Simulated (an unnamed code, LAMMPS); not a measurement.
**What do other settings change for amorphous 82P2O5-18La2O3 (mol %) (73 atoms)?**

Density of this cell: 2.88 g/cm³. The cell holds 73 atoms: 18 P, 4 La and 51 O. Cell: a = 10.363 Å, b = 10.363 Å, c = 10.363 Å, α = 90.0°, β = 90.0°, γ = 90.0°. 73 atoms (18 P, 4 Nd, 51 O) placed at random at 3.07 g/cm³, melted at 5000 K for 10 ps at fixed volume with the Morse and Coulomb pair potential with partial charges (Pedone, Malavasi, Menziani, Cormack and Segre, J. Phys. Chem. B 110, 11780 (2006)). Quenched from 5000 K to 300 K at 50 K/ps and fixed volume, held 10 ps at zero pressure, then minimised at fixed cell. Then Nd was replaced by La and the cell scaled by 1.011 (the potential has no terms for the new elements, so the cell is a start for a DFT relaxation).

Geometry: as built.

Reference run: Kohn-Sham DFT, PBE, PAW (set soft_2), plane waves (unnamed code), cutoff 420 eV, Γ point, fermi-dirac smearing of 0.025 eV.

* r.m.s. force component: 1.199 eV/Å
* pressure: -1.469 GPa
* gap (highest filled to lowest empty level): 2.084 eV
* SCF cycles: 10
* time: 7.6 s on 4 threads of Intel Xeon Platinum 8488C (Sapphire Rapids), shared host

Variants, in no order:
A. cutoff 600 eV
B. own harder PAW set (930 eV)
C. functional r2SCAN (500 eV)
D. functional BLYP

**Question.** Rank the variants by how far their forces lie from the reference's, least first.

A, B, D, C.

```csv
variant,"Δ force, r.m.s. (meV/Å)",share of r.m.s. force (%)
A. cutoff 600 eV,0.97,0.0809
B. own harder PAW set (930 eV),7.20,0.601
D. functional BLYP,43.4,3.62
C. functional r2SCAN (500 eV),274,22.9
```

[Logs are printed without paths, hosts, clocks, repeated set-up lines and the standing remarks that a program may print on its own settings, such as how far it seeks lower states.]

[Hosts, paths, dates, database ids (printed as entryN), source tags and the programs' standing remarks are cut or masked in the printed files.]
